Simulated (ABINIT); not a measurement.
# Beyond one shot: Cs2Se (R-3m), part 2 of 3

How far does self-consistency move the gap of Cs2Se (R-3m)?

ABINIT 10.8.3; LDA and many-body steps on it, plane waves. Known limits of the many-body steps: not at the basis limit; no spin-orbit coupling; coarse k mesh.

So far. Step 5 (evGW0, cycle 1): Against G0W0 in ABINIT (2×2×2 mesh, 120 bands, screening to 106.1 eV, Godby-Needs plasmon pole), the gap moves by +0.189 eV. This first cycle still uses the starting levels; it takes the full correction, at all points of the mesh, and its linearised value is 2.483 eV. Step 6 (evGW0, cycle 2): Against the cycle before, the gap moves by −0.067 eV.

**7. evGW0, cycle 3**

Level of this step: evGW0 on LDA, plane waves, norm-conserving pseudopotentials (ABINIT).

Contents of run.abi:

```
acell 3*1.0 Angstrom
rprim 
  2.988946389123 1.725669002376 4.871401696692
  -2.988946389123 1.725669002376 4.871401696692
  -0.000000000000 -3.451338004685 4.871401696716
ntypat 2
znucl 55 34
natom 3
typat 1 1 2
xred 
  0.749449880000 0.749449880000 0.749449880000
  0.250550120000 0.250550120000 0.250550120000
  0.000000000000 0.000000000000 0.000000000000
pp_dirpath "pseudos"
pseudos "Cs.upf, Se.upf"
ecut 48
ngkpt 2 2 2
nshiftk 1
shiftk 0 0 0
kptopt 1
chksymbreak 0
istwfk *1
occopt 1
irdwfk 1
optdriver 4
nband 120
gwcalctyp 10
ecutsigx 48
symsigma 1
nkptgw 4
kptgw 
  0.0000000000 0.0000000000 0.0000000000
  0.5000000000 0.0000000000 0.0000000000
  0.5000000000 0.5000000000 0.0000000000
  0.5000000000 0.5000000000 0.5000000000
bdgw 
  12 27
  12 27
  12 27
  12 27
ecuteps 3.9
irdscr 1
ppmodel 1
irdqps 1
indata_prefix "in"
outdata_prefix "out"
tmpdata_prefix "tmp"
```

The run is started by

```console
> OMP_NUM_THREADS=1 mpirun -n 4 abinit run.abi > log
```

What it wrote:

```text
.Version 10.8.3 of ABINIT. v10.8.2 released Aug 2026.

 Symmetries : space group R-3 m (#166); Bravais hR (rhombohedral)
[... echo of the input left out ...]
== DATASET  1 ==================================================================
-   mpi_nproc: 4, omp_nthreads: 1 (-1 if OMP is not activated)

--- !DatasetInfo
iteration_state: {dtset: 1, }
dimensions: {natom: 3, nkpt: 4, mband: 120, nsppol: 1, nspinor: 1, nspden: 1, mpw: 16307, }
cutoff_energies: {ecut:  48.0, pawecutdg:  -1.0, }
[...]
.  kptgw no:  2; Maximum DeltaE = (  -0.003   0.001) for band index:  1
.  kptgw no:  3; Maximum DeltaE = (  -0.008  -0.001) for band index:  1
.  kptgw no:  4; Maximum DeltaE = (  -0.008  -0.001) for band index:  1

== END DATASET(S) ==============================================================
================================================================================

 -outvars: echo values of variables after computation  --------
           etotal      0.0000000000E+00
            nband         120
             nkpt           4
          spgroup         166
 [... the other variables as echoed above ...]

 Calculation completed.
```

The job ended after 75 s (4 MPI ranks of Arm Neoverse V1, shared host; peak memory 3 GiB; 5 min of CPU time).

Numbers from this step:

```yaml
quasiparticle_gap_on_the_mesh: 2.609 eV
gap_of_the_density_functional_on_the_mesh: 1.537 eV
k_of_the_valence_top: 0.5, 0.5, 0
k_of_the_conduction_bottom: 0, 0, 0
least_direct_quasiparticle_gap_on_the_computed_points: 3.246 eV
```

Against the cycle before, the gap moves by +0.004 eV.

**8. Screening, 2×2×2 mesh, 120 bands, screening to 106.1 eV**

This step: RPA screening on LDA, plane waves, norm-conserving pseudopotentials.

run.abi, as its differences from that of step 7:

```diff
@@ -24,22 +24,13 @@
 irdwfk 1
-optdriver 4
+optdriver 3
 nband 120
+ecuteps 3.9
+inclvkb 2
+awtr 1
+symchi 1
 gwcalctyp 10
-ecutsigx 48
-symsigma 1
-nkptgw 4
-kptgw 
-  0.0000000000 0.0000000000 0.0000000000
-  0.5000000000 0.0000000000 0.0000000000
-  0.5000000000 0.5000000000 0.0000000000
-  0.5000000000 0.5000000000 0.5000000000
-bdgw 
-  12 27
-  12 27
-  12 27
-  12 27
-ecuteps 3.9
-irdscr 1
-ppmodel 1
-irdqps 1
+mbpt_sciss 1.089 eV
+nqptdm 1
+qptdm 
+  0 0 0
 indata_prefix "in"
```

What it wrote:

```text
.Version 10.8.3 of ABINIT. v10.8.2 released Aug 2026.

 Symmetries : space group R-3 m (#166); Bravais hR (rhombohedral)
[... echo of the input left out ...]
== DATASET  1 ==================================================================
-   mpi_nproc: 4, omp_nthreads: 1 (-1 if OMP is not activated)

--- !DatasetInfo
iteration_state: {dtset: 1, }
dimensions: {natom: 3, nkpt: 4, mband: 120, nsppol: 1, nspinor: 1, nspden: 1, mpw: 16307, }
cutoff_energies: {ecut:  48.0, pawecutdg:  -1.0, }
electrons: {nelect:   4.20000000E+01, charge:   0.00000000E+00, occopt:   1.00000000E+00, tsmear:   1.00000000E-02, }

 SCREENING: Calculation of the susceptibility and dielectric matrices

 Based on a program developped by R.W. Godby, V. Olevano, G. Onida, and L. Reining.
 Incorporated in ABINIT by V. Olevano, G.-M. Rignanese, and M. Torrent.
.Using double precision arithmetic ; gwpc =  8

[... cell and pseudopotentials left out ...]
--------------------------------------------------------------------------------

 ==== K-mesh for the wavefunctions ====
 Number of points in the irreducible wedge :     4
[... list of points left out ...]
 Together with 12 symmetry operations and time-reversal symmetry
 yields     8 points in the full Brillouin Zone.

 ==== Q-mesh for the screening function ====
 Number of points in the irreducible wedge :     4
[... list of points left out ...]
 Together with 12 symmetry operations and time-reversal symmetry
 yields     8 points in the full Brillouin Zone.

 setmesh: FFT mesh size selected  =    45x   45x   45
          total number of points  =        91125

 vcoul_init : cutoff-mode = AUXILIARY_FUNCTION
 q-points for optical limit:   1
     1)      0.000010    0.000020    0.000030

 Dielectric matrix will be calculated only for some
 selected q points provided by the user through the input variables
 nqptdm and qptdm

- screening: taking advantage of time-reversal symmetry
- Maximum band index for partially occupied states nbvw = 21
- Remaining bands to be divided among processors   nbcw = 99
- Number of bands treated by each node ~24

 rdqps: reading QP wavefunctions of the previous step
        looking for file in_QPS
 file not found, 1st iteration initialized with KS eigenelements

 screening : performing a first self-consistency
 update of the energies in W by a scissor operator
 applying a scissor operator of [eV] :   1.089

 Number of electrons calculated from density =   42.0000; Expected =   42.0000
 average of density, n =  0.041283
 r_s =    1.7949
 omega_plasma =   19.5993 [eV]

 calculating chi0 at frequencies [eV] :
  1    0.000000E+00    0.000000E+00
  2    0.000000E+00    1.959934E+01

--------------------------------------------------------------------------------
  q-point number  1        q = ( 0.000000, 0.000000, 0.000000) [r.l.u.]
--------------------------------------------------------------------------------
[... chi0 elements left out ...]
 For q-point:  0.000010 0.000020 0.000030
  dielectric constant =   3.5007
  dielectric constant without local fields =   4.2590

  Average fulfillment of the sum rule on Im[epsilon] for q-point    1 :     48.65  [%]
[... wings left out ...]
== END DATASET(S) ==============================================================
================================================================================

 -outvars: echo values of variables after computation  --------
           etotal      0.0000000000E+00
            nband         120
             nkpt           4
          spgroup         166
 [... the other variables as echoed above ...]

 Calculation completed.
```

The job ended after 30 s (4 MPI ranks; peak memory 1.9 GiB).

This step gave:

```
ε∞ with local fields, on this mesh, along the program's q direction : 3.501
the same without local fields                                       : 4.259
plasma frequency                                                    : 19.60 eV
plane waves in the screening matrix                                 : 339
```

This screening uses the functional's bands under a rigid shift, the mean opening of the cycle before.

**9. Screening, 2×2×2 mesh, 120 bands, screening to 106.1 eV**

This step: RPA screening on LDA from quasiparticle energies, plane waves, norm-conserving pseudopotentials.

run.abi, as its differences from that of step 8:

```diff
@@ -30,7 +30,9 @@
 symchi 1
+irdqps 1
 gwcalctyp 10
-mbpt_sciss 1.089 eV
-nqptdm 1
+nqptdm 3
 qptdm 
-  0 0 0
+  0.5000000000 0.0000000000 0.0000000000
+  0.5000000000 0.5000000000 0.0000000000
+  0.5000000000 0.5000000000 0.5000000000
 indata_prefix "in"
```

Contents of mrgscr.stdin:

```
2
merged
q0_SCR
out_SCR
1
```

The run is started by

```console
> OMP_NUM_THREADS=1 mpirun -n 4 abinit run.abi > log; mrgscr < mrgscr.stdin
```

What it wrote:

```text
.Version 10.8.3 of ABINIT. v10.8.2 released Aug 2026.

 Symmetries : space group R-3 m (#166); Bravais hR (rhombohedral)
[... echo of the input left out ...]
== DATASET  1 ==================================================================
-   mpi_nproc: 4, omp_nthreads: 1 (-1 if OMP is not activated)

--- !DatasetInfo
iteration_state: {dtset: 1, }
dimensions: {natom: 3, nkpt: 4, mband: 120, nsppol: 1, nspinor: 1, nspden: 1, mpw: 16307, }
cutoff_energies: {ecut:  48.0, pawecutdg:  -1.0, }
[...]
q-point number  1        q = ( 0.500000, 0.000000, 0.000000) [r.l.u.]
--------------------------------------------------------------------------------
[... chi0 elements left out ...]
  Average fulfillment of the sum rule on Im[epsilon] for q-point    2 :     54.68  [%]

--------------------------------------------------------------------------------
  q-point number  2        q = ( 0.500000, 0.500000, 0.000000) [r.l.u.]
--------------------------------------------------------------------------------
[... chi0 elements left out ...]
  Average fulfillment of the sum rule on Im[epsilon] for q-point    3 :     53.88  [%]

 [... 1 further q-points ...]
```

The job ended after 16 s (4 MPI ranks; peak memory 1.6 GiB; 64 s of CPU time).

Numbers from this step:

- plasma frequency: 19.60 eV
- plane waves in the screening matrix: 339

This screening reads the quasiparticle levels of the cycle before.

**10. evGW, cycle 1**

This step: evGW on LDA, plane waves, norm-conserving pseudopotentials.

run.abi, as its differences from that of step 9:

```diff
@@ -24,12 +24,10 @@
 irdwfk 1
-optdriver 3
+optdriver 4
 nband 120
-ecuteps 3.9
-inclvkb 2
-awtr 1
-symchi 1
-irdqps 1
 gwcalctyp 10
-nqptdm 3
-qptdm 
+ecutsigx 48
+symsigma 1
+nkptgw 4
+kptgw 
+  0.0000000000 0.0000000000 0.0000000000
   0.5000000000 0.0000000000 0.0000000000
@@ -37,2 +35,11 @@
   0.5000000000 0.5000000000 0.5000000000
+bdgw 
+  12 27
+  12 27
+  12 27
+  12 27
+ecuteps 3.9
+irdscr 1
+ppmodel 1
+irdqps 1
 indata_prefix "in"
```

The run is started by

```console
> OMP_NUM_THREADS=1 mpirun -n 4 abinit run.abi > log
```

What it wrote:

```text
.Version 10.8.3 of ABINIT. v10.8.2 released Aug 2026.

 Symmetries : space group R-3 m (#166); Bravais hR (rhombohedral)
[... echo of the input left out ...]
== DATASET  1 ==================================================================
-   mpi_nproc: 4, omp_nthreads: 1 (-1 if OMP is not activated)

--- !DatasetInfo
iteration_state: {dtset: 1, }
dimensions: {natom: 3, nkpt: 4, mband: 120, nsppol: 1, nspinor: 1, nspden: 1, mpw: 16307, }
cutoff_energies: {ecut:  48.0, pawecutdg:  -1.0, }
[...]
.  kptgw no:  2; Maximum DeltaE = (  -0.109  -0.002) for band index:  1
.  kptgw no:  3; Maximum DeltaE = (  -0.104  -0.000) for band index:  3
.  kptgw no:  4; Maximum DeltaE = (  -0.137  -0.000) for band index:  1

== END DATASET(S) ==============================================================
================================================================================

 -outvars: echo values of variables after computation  --------
           etotal      0.0000000000E+00
            nband         120
             nkpt           4
          spgroup         166
 [... the other variables as echoed above ...]

 Calculation completed.
```

The job ended after 75 s (4 MPI ranks; peak memory 3 GiB; 5 min of CPU time).

This step gave:

* quasiparticle gap on the mesh: 2.879 eV
* gap of the density functional on the mesh: 1.537 eV
* k of the valence top: 0.5, 0.5, 0
* k of the conduction bottom: 0, 0, 0
* least direct quasiparticle gap on the computed points: 3.514 eV

Against G0W0 in ABINIT (2×2×2 mesh, 120 bands, screening to 106.1 eV, Godby-Needs plasmon pole), the gap moves by +0.396 eV.

**11. Screening, 2×2×2 mesh, 120 bands, screening to 106.1 eV**

This step: RPA screening on LDA, plane waves, norm-conserving pseudopotentials.

run.abi, as its differences from that of step 10:

```diff
@@ -24,22 +24,13 @@
 irdwfk 1
-optdriver 4
+optdriver 3
 nband 120
+ecuteps 3.9
+inclvkb 2
+awtr 1
+symchi 1
 gwcalctyp 10
-ecutsigx 48
-symsigma 1
-nkptgw 4
-kptgw 
-  0.0000000000 0.0000000000 0.0000000000
-  0.5000000000 0.0000000000 0.0000000000
-  0.5000000000 0.5000000000 0.0000000000
-  0.5000000000 0.5000000000 0.5000000000
-bdgw 
-  12 27
-  12 27
-  12 27
-  12 27
-ecuteps 3.9
-irdscr 1
-ppmodel 1
-irdqps 1
+mbpt_sciss 1.367 eV
+nqptdm 1
+qptdm 
+  0 0 0
 indata_prefix "in"
```

What it wrote:

```text
.Version 10.8.3 of ABINIT. v10.8.2 released Aug 2026.

 Symmetries : space group R-3 m (#166); Bravais hR (rhombohedral)
[... echo of the input left out ...]
== DATASET  1 ==================================================================
-   mpi_nproc: 4, omp_nthreads: 1 (-1 if OMP is not activated)

--- !DatasetInfo
iteration_state: {dtset: 1, }
dimensions: {natom: 3, nkpt: 4, mband: 120, nsppol: 1, nspinor: 1, nspden: 1, mpw: 16307, }
cutoff_energies: {ecut:  48.0, pawecutdg:  -1.0, }
[...]
[... chi0 elements left out ...]
 For q-point:  0.000010 0.000020 0.000030
  dielectric constant =   3.3949
  dielectric constant without local fields =   4.1076

  Average fulfillment of the sum rule on Im[epsilon] for q-point    1 :     49.28  [%]
[... wings left out ...]
== END DATASET(S) ==============================================================
================================================================================

 -outvars: echo values of variables after computation  --------
           etotal      0.0000000000E+00
            nband         120
             nkpt           4
          spgroup         166
 [... the other variables as echoed above ...]

 Calculation completed.
```

The job ended after 30 s (4 MPI ranks; peak memory 1.9 GiB).

Numbers from this step:

```
ε∞ with local fields, on this mesh, along the program's q direction : 3.395
the same without local fields                                       : 4.108
plasma frequency                                                    : 19.60 eV
plane waves in the screening matrix                                 : 339
```

This screening uses the functional's bands under a rigid shift, the mean opening of the cycle before.

**12. Screening, 2×2×2 mesh, 120 bands, screening to 106.1 eV**

This step: RPA screening on LDA from quasiparticle energies, plane waves, norm-conserving pseudopotentials.

run.abi, as its differences from that of step 11:

```diff
@@ -30,7 +30,9 @@
 symchi 1
+irdqps 1
 gwcalctyp 10
-mbpt_sciss 1.367 eV
-nqptdm 1
+nqptdm 3
 qptdm 
-  0 0 0
+  0.5000000000 0.0000000000 0.0000000000
+  0.5000000000 0.5000000000 0.0000000000
+  0.5000000000 0.5000000000 0.5000000000
 indata_prefix "in"
```

mrgscr.stdin is that of step 9.

The run is started by

```console
> OMP_NUM_THREADS=1 mpirun -n 4 abinit run.abi > log; mrgscr < mrgscr.stdin
```

What it wrote:

```text
.Version 10.8.3 of ABINIT. v10.8.2 released Aug 2026.

 Symmetries : space group R-3 m (#166); Bravais hR (rhombohedral)
[... echo of the input left out ...]
== DATASET  1 ==================================================================
-   mpi_nproc: 4, omp_nthreads: 1 (-1 if OMP is not activated)

--- !DatasetInfo
iteration_state: {dtset: 1, }
dimensions: {natom: 3, nkpt: 4, mband: 120, nsppol: 1, nspinor: 1, nspden: 1, mpw: 16307, }
cutoff_energies: {ecut:  48.0, pawecutdg:  -1.0, }
[...]
q-point number  1        q = ( 0.500000, 0.000000, 0.000000) [r.l.u.]
--------------------------------------------------------------------------------
[... chi0 elements left out ...]
  Average fulfillment of the sum rule on Im[epsilon] for q-point    2 :     55.26  [%]

--------------------------------------------------------------------------------
  q-point number  2        q = ( 0.500000, 0.500000, 0.000000) [r.l.u.]
--------------------------------------------------------------------------------
[... chi0 elements left out ...]
  Average fulfillment of the sum rule on Im[epsilon] for q-point    3 :     54.43  [%]

 [... 1 further q-points ...]
```

The job ended after 16 s (4 MPI ranks; peak memory 1.6 GiB; 65 s of CPU time).

This step gave:

```yaml
plasma_frequency: 19.60 eV
plane_waves_in_the_screening_matrix: 339
```

This screening reads the quasiparticle levels of the cycle before.

**13. evGW, cycle 2**

This step: evGW on LDA, plane waves, norm-conserving pseudopotentials.

run.abi, as its differences from that of step 12:

```diff
@@ -24,12 +24,10 @@
 irdwfk 1
-optdriver 3
+optdriver 4
 nband 120
-ecuteps 3.9
-inclvkb 2
-awtr 1
-symchi 1
-irdqps 1
 gwcalctyp 10
-nqptdm 3
-qptdm 
+ecutsigx 48
+symsigma 1
+nkptgw 4
+kptgw 
+  0.0000000000 0.0000000000 0.0000000000
   0.5000000000 0.0000000000 0.0000000000
@@ -37,2 +35,11 @@
   0.5000000000 0.5000000000 0.5000000000
+bdgw 
+  12 27
+  12 27
+  12 27
+  12 27
+ecuteps 3.9
+irdscr 1
+ppmodel 1
+irdqps 1
 indata_prefix "in"
```

The run is started by

```console
> OMP_NUM_THREADS=1 mpirun -n 4 abinit run.abi > log
```

What it wrote:

```text
.Version 10.8.3 of ABINIT. v10.8.2 released Aug 2026.

 Symmetries : space group R-3 m (#166); Bravais hR (rhombohedral)
[... echo of the input left out ...]
== DATASET  1 ==================================================================
-   mpi_nproc: 4, omp_nthreads: 1 (-1 if OMP is not activated)

--- !DatasetInfo
iteration_state: {dtset: 1, }
dimensions: {natom: 3, nkpt: 4, mband: 120, nsppol: 1, nspinor: 1, nspden: 1, mpw: 16307, }
cutoff_energies: {ecut:  48.0, pawecutdg:  -1.0, }
[...]
.  kptgw no:  2; Maximum DeltaE = (  -0.027   0.000) for band index:  1
.  kptgw no:  3; Maximum DeltaE = (  -0.013   0.000) for band index:  1
.  kptgw no:  4; Maximum DeltaE = (  -0.015  -0.001) for band index:  1

== END DATASET(S) ==============================================================
================================================================================

 -outvars: echo values of variables after computation  --------
           etotal      0.0000000000E+00
            nband         120
             nkpt           4
          spgroup         166
 [... the other variables as echoed above ...]

 Calculation completed.
```

Wall time 75 s (4 MPI ranks); peak memory 3 GiB.

Numbers from this step:

```
quasiparticle gap on the mesh                         : 2.921 eV
gap of the density functional on the mesh             : 1.537 eV
k of the valence top                                  : 0.5, 0.5, 0
k of the conduction bottom                            : 0, 0, 0
least direct quasiparticle gap on the computed points : 3.557 eV
```

Against the cycle before, the gap moves by +0.042 eV.

**14. Screening, 2×2×2 mesh, 120 bands, screening to 106.1 eV**

This step: RPA screening on LDA, plane waves, norm-conserving pseudopotentials.

run.abi, as its differences from that of step 13:

```diff
@@ -24,22 +24,13 @@
 irdwfk 1
-optdriver 4
+optdriver 3
 nband 120
+ecuteps 3.9
+inclvkb 2
+awtr 1
+symchi 1
 gwcalctyp 10
-ecutsigx 48
-symsigma 1
-nkptgw 4
-kptgw 
-  0.0000000000 0.0000000000 0.0000000000
-  0.5000000000 0.0000000000 0.0000000000
-  0.5000000000 0.5000000000 0.0000000000
-  0.5000000000 0.5000000000 0.5000000000
-bdgw 
-  12 27
-  12 27
-  12 27
-  12 27
-ecuteps 3.9
-irdscr 1
-ppmodel 1
-irdqps 1
+mbpt_sciss 1.411 eV
+nqptdm 1
+qptdm 
+  0 0 0
 indata_prefix "in"
```

What it wrote:

```text
.Version 10.8.3 of ABINIT. v10.8.2 released Aug 2026.

 Symmetries : space group R-3 m (#166); Bravais hR (rhombohedral)
[... echo of the input left out ...]
== DATASET  1 ==================================================================
-   mpi_nproc: 4, omp_nthreads: 1 (-1 if OMP is not activated)

--- !DatasetInfo
iteration_state: {dtset: 1, }
dimensions: {natom: 3, nkpt: 4, mband: 120, nsppol: 1, nspinor: 1, nspden: 1, mpw: 16307, }
cutoff_energies: {ecut:  48.0, pawecutdg:  -1.0, }
[...]
[... chi0 elements left out ...]
 For q-point:  0.000010 0.000020 0.000030
  dielectric constant =   3.3792
  dielectric constant without local fields =   4.0851

  Average fulfillment of the sum rule on Im[epsilon] for q-point    1 :     49.38  [%]
[... wings left out ...]
== END DATASET(S) ==============================================================
================================================================================

 -outvars: echo values of variables after computation  --------
           etotal      0.0000000000E+00
            nband         120
             nkpt           4
          spgroup         166
 [... the other variables as echoed above ...]

 Calculation completed.
```

Run time: 30 s. Hardware: 4 MPI ranks; peak memory 1.9 GiB; 2 min of CPU time.

This step gave:

- ε∞ with local fields, on this mesh, along the program's q direction: 3.379
- the same without local fields: 4.085
- plasma frequency: 19.60 eV
- plane waves in the screening matrix: 339

This screening uses the functional's bands under a rigid shift, the mean opening of the cycle before.

[end of part 2 of 3]

[Paths, hosts, dates, memory and timing lines, banners, echoed tables and standing remarks are left out of the program output.]

[Logs are printed without paths, hosts, clocks, repeated set-up lines and the standing remarks that a program may print on its own settings, such as how far it seeks lower states.]

[Runs of the session that timed out or met a known fault of the program may be left out.]

[Hosts, paths, dates, database ids (printed as entryN), source tags and the programs' standing remarks are cut or masked in the printed files.]

[G0W0 gaps are taken among the corrected bands and points alone; a level outside them can change the order at an edge.]

[Where the unnamed code stands beside ABINIT at settings called matched, ABINIT's density can come from a denser mesh and the files from another edition; pairs whose starting gaps differed by over 0.03 eV were left out, so agreement reads better than it is.]
